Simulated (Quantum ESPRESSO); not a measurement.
# The (110) face of fcc Al (12-atom slab): surface electronic structure, part 2 of 3

How far below the vacuum do the levels of the (110) face of fcc Al (12-atom slab) lie, and where along the normal do they sit?

Measurements to set the runs against:
- Work function, clean Al(110): 4.28 eV (quoted literature experimental value). Quoted in “Microstructure, Corrosion and Mechanical Properties of TiC Particles/Al-5Mg Composite Fillers for Tungsten Arc Welding of 5083 Aluminum Alloy”, 2019, pmc:6766326.

Quantum ESPRESSO 7.5; DFT, PBEsol, plane waves, ultrasoft GBRV pseudopotentials, scalar-relativistic.

So far, work function, upper face (eV): step 5 (planar potential and vacuum level) 4.09.

### 7. Bands by layer

The bands are solved at chosen points on the fixed potential, and their plane-wave coefficients give each state's share by layer.

The input, bands.in:

```
&control
  calculation = 'bands'
  prefix = 'pes'
  outdir = './tmp'
  pseudo_dir = './pp'
  verbosity = 'high'
/
&system
  ibrav = 0
  nat = 12
  ntyp = 1
  ecutwfc = 40.0
  ecutrho = 200.0
  occupations = 'smearing'
  nbnd = 31
  smearing = 'fd'
  degauss = 0.00367
/
&electrons
  conv_thr = 7.2e-08
  mixing_beta = 0.3
  electron_maxstep = 120
  mixing_mode = 'local-TF'
  diago_full_acc = .true.
/
ATOMIC_SPECIES
Al 26.9815 al_pbesol_v1.uspp.F.UPF
CELL_PARAMETERS angstrom
 4.049610080 0.000000000 0.000000000
 0.000000000 2.863507630 0.000000000
 0.000000000 0.000000000 31.749287250
ATOMIC_POSITIONS crystal
Al 1.000000000 0.000000000 0.745042160
Al 0.500000000 0.500000000 0.705048630
Al 1.000000000 0.000000000 0.657760840
Al 0.500000000 0.500000000 0.613607620
Al 1.000000000 0.000000000 0.567643410
Al 0.500000000 0.500000000 0.522547800
Al 1.000000000 0.000000000 0.477452200
Al 0.500000000 0.500000000 0.432356590
Al 1.000000000 0.000000000 0.386392380
Al 0.500000000 0.500000000 0.342239160
Al 1.000000000 0.000000000 0.294951370
Al 0.500000000 0.500000000 0.254957840
K_POINTS crystal
36
 0.50000000 0.00000000 0.00000000 1
 0.43750000 0.00000000 0.00000000 1
 0.37500000 0.00000000 0.00000000 1
 0.31250000 0.00000000 0.00000000 1
 0.25000000 0.00000000 0.00000000 1
 0.18750000 0.00000000 0.00000000 1
 ! [... 28 more points ...]
 0.50000000 0.10000000 0.00000000 1
 0.50000000 0.05000000 0.00000000 1
```

On the command line:

```
OMP_NUM_THREADS=1 mpirun -n 4 pw.x -nk 4 -in bands.in > bands.out
```

Run time: 63 s. Hardware: 4 MPI ranks of Arm Neoverse V1, shared host.

A(k,E), total over k along the path and E. Zero: Fermi level.

Ten even steps from '_' (0.0 eV⁻¹) to '@' (9.7 eV⁻¹), each cell a mean:
```
________..----..--==----..----::==%%======__------..++__--------##________
________..==----::....::--==..====--++++==++==____--__--..==..::--________
....::--..--____..::::==++----::++--**====--__::::==__==--::--==..==--::..
::::..______--::::::::::::----##..==__++==--++++..__##..==..--++______::::
________..::++--::::::::====**----::__..**++--__----__::__==--==__________
__....::__..__--::::----==++==::++__--::++----++--==::--==..**__==::______
==..::....__::::--==::..++::--++..--______++==----__::..__##==____..----==
__..____....::--::--++**::**::--::__::::--%%++==__==----%%==..--__________
______..__::__::**==::..::--==____......____++======..--::%%____--________
::....::..__::::::::::::==----..____________::++==::**====__::____----::::
::::..__::::__::::::--++::__----::..______::--##==++::::@@__..--______..::
______..__..------==--______..::::..--====..____%%==####__--____--________
__::..::..__..--__________..__::::..________------##==##--__==____----..__
--..::__::::..________....____--::::..::----..__--++%%==__..__--______::--
__--__::..::==......::______..__--..::::____--==..--@@----::____==________
..__--..__::______________::____::--....--==..----**::--__..--____--==::..
::..__::--::__________....____..__::--::__::==--++..__==--::__==______..::
__::..__::........::..______::__::==--====--==**________==----__----______
--__----::________________..__::____====++**==__________----::--____--==--
__--..--::____________....__..__::::======________________==--..==--______
--..--..__............____..__..__::________________________##--::..==----
__--::..________________....____..::__________________________**::--..____
```
Columns: k along the path (Å⁻¹) from 0 to 3.75 (not evenly spaced); rows upwards: E (eV) from -7.7 to 2.44.

A(k,E), top over k along the path and E. Zero: Fermi level.

Ten even steps from '_' (0.00 eV⁻¹) to '@' (1.61 eV⁻¹), each cell a mean:
```
__..____..====::====--==..------++**++++==__++++==..**__==----**==________
________..++====--::..::--==::++==--****++##**____--..--..++..----________
::::--++::..__....::::--@@++==--++--++++**--__==--**__**====**==..++==::::
--::::______==::::::::::--====##..++__--++==++##::..@@::**::**::______----
________::::==--::::::--==****::==::....****==__====__--__**==++__________
__..::::__..__==----====--++==::==__==----====++==++--==**::--__++--______
++..--::::__::::====--..++::++**..==______==++----__--::..%%==____..==++++
__..____::::::--::--****::**::::::__----==++**==__==--==@@--..==__________
______..__::__--**==..::::::==__....::..____====++==..--::++____==________
::::::--::__::--::::::::------::____________..====::**++==__::____====--::
::::..__::--..::::::::==::__..++::::______::====++**::::##__..==______::::
______..__::++==------______::::--..==++++::____##==@@%%__--____--________
__::::--::..::..__________::__....::________--==..%%++====__==____----..__
==..::__----..________::::____::::::..::====..__==--%%==__..__--______--==
__--__::::----::::::::______..__--..--::____==++..==++====--____==________
..__--::__::______________::____..==::::==++..====--__--....--____--==--..
::..__::==..__________..::____..__..==--..::++----____::==--__==..____..::
__::....::..::::..::::______..__::--==++++----::________--==++__====______
--__----__________________..__::____--------..__________..::--==____====--
__--::::..____________....__..__::::......________________::--::++==______
++::--____............____..__::....________________________==----..++==++
__--..::________________::..____..____________________________--::==::____
```
Columns: k along the path (Å⁻¹) from 0 to 3.75 (not evenly spaced); rows upwards: E (eV) from -7.7 to 2.44.

A(k,E), middle over k along the path and E. Zero: Fermi level.

Ten even steps from '_' (0.01 eV⁻¹) to '@' (2.71 eV⁻¹), each cell a mean:
```
________..::::__----::__..----..==**==----__--::::__++__----::..**________
__________::::::..__....::==..--::----==::--::____::__--..--__..::________
......::..--____......++==::--::++--##----::__::..::__::--....::..::::....
......______::..::::::::..::::++..::__++==::====..__==..::__::**______....
________....--::::......----==--::--__..====::__::::__..__::==--__________
______..__....--....::--++==--::++__::::##==::==::::....::..++__--::______
::__......__::..----::..--------..::______::--::--__..____##++______::::::
__..____......==....--++--++..--..__....::%%++--__==--::**::..::__________
______..__::__..++==--::::--++____....______--==--==..==::%%____--________
..........__....::::::..::==::______________==----::++==--__..____::::....
......__....__::____..==::__--::....______..--%%++==....@@____::______....
______..__..::::--====______..::____------..____++==++**__--____::________
__....::..__..--__________..__..::__________::--++==++**--__==____::..____
::__::__....__________....____--::--....----..__::####--__..__--______..::
__::__....::==........______..__::..::::____::--..==@@--::::____==________
..__::..__..______________..____----....::--..==--++--..____::____--==::..
::..__..----____________..____..__..::..__::++..++..__++==::__--______..::
__::..__..............______::__..====++++::..**..______::--::__::::______
::__::----________________..__..____....::++**__________==..--::____::--::
__::::::::____________....______..::****++..______________++::..--::______
::......__......::..::________....__________________________**----__--::::
__::--..________________..______..::________________________..**..--..____
```
Columns: k along the path (Å⁻¹) from 0 to 3.75 (not evenly spaced); rows upwards: E (eV) from -7.7 to 2.44.

Peaks of A(k,E) at the labelled points: for each region the eleven nearest the zero at most, each over 6 % of that point's highest, and the highest may be left out; weight and spread sum the levels within three half widths or 0.3 eV, so near peaks share levels. Peaks of the spectral function, the first 40 of 111 rows:

| point | weight on | E (eV) | A (1/eV) | weight near the peak | rms spread of levels (eV) |
| --- | --- | --- | --- | --- | --- |
| X | total | -7.16 | 12.82 | 2 | 0 |
| X | total | -6.18 | 12.57 | 2 | 0 |
| X | total | -4.96 | 12.37 | 2 | 0 |
| X | total | -3.62 | 12.4 | 2 | 0 |
| X | total | -2.16 | 12.4 | 2 | 0 |
| X | total | -0.6 | 12.77 | 2 | 0 |
| X | total | 1.06 | 12.54 | 2 | 0 |
| X | top | -7.16 | 2.767 | 0.432 | 0 |
| X | top | -6.18 | 2.385 | 0.379 | 0 |
| X | top | -4.96 | 2.118 | 0.342 | 0 |
| X | top | -3.62 | 2.392 | 0.386 | 0 |
| X | top | -2.16 | 2.67 | 0.431 | 0 |
| X | top | -0.6 | 2.895 | 0.454 | 0 |
| X | top | 1.06 | 2.911 | 0.464 | 0 |
| X | middle | -7.16 | 2.691 | 0.419 | 0 |
| X | middle | -6.18 | 2.647 | 0.421 | 0 |
| X | middle | -4.96 | 3.441 | 0.557 | 0 |
| X | middle | -3.62 | 2.131 | 0.343 | 0 |
| X | middle | -2.16 | 2.819 | 0.455 | 0 |
| X | middle | -0.6 | 2.581 | 0.404 | 0 |
| X | middle | 1.06 | 2.339 | 0.373 | 0 |
| Γ | total | -2.04 | 6.495 | 1 | 0 |
| Γ | total | -1.5 | 7.346 | 3 | 0.094 |
| Γ | total | -1.3 | 12.89 | 4 | 0.124 |
| Γ | total | -1.16 | 7.978 | 3 | 0.071 |
| Γ | total | -0.62 | 6.931 | 2 | 0.103 |
| Γ | total | -0.42 | 6.81 | 2 | 0.103 |
| Γ | total | -0.02 | 6.463 | 1 | 0 |
| Γ | total | 0.48 | 6.685 | 2 | 0.144 |
| Γ | total | 0.76 | 6.743 | 2 | 0.144 |
| Γ | total | 1.14 | 6.534 | 1 | 0 |
| Γ | total | 1.94 | 6.712 | 2 | 0.115 |
| Γ | top | -2.04 | 1.358 | 0.212 | 0 |
| Γ | top | -1.5 | 0.546 | 0.514 | 0.06 |
| Γ | top | -1.3 | 2.852 | 0.639 | 0.086 |
| Γ | top | -1.16 | 1.145 | 0.589 | 0.062 |
| Γ | top | -0.62 | 1.415 | 0.396 | 0.103 |
| Γ | top | -0.42 | 1.309 | 0.396 | 0.103 |
| Γ | top | -0.02 | 1.686 | 0.265 | 0 |
| Γ | top | 0.48 | 1.339 | 0.355 | 0.142 |

(Continued in part 3 of 3.)

[Logs are printed without paths, hosts, clocks, repeated set-up lines and the standing remarks that a program may print on its own settings, such as how far it seeks lower states.]

[Hosts, paths, dates, database ids (printed as entryN), source tags and the programs' standing remarks are cut or masked in the printed files.]

[Maps of the electrostatic potential energy from the unnamed code leave out the sawtooth potential of an applied field or a dipole correction, so their vacuum need not be flat; work functions include it.]
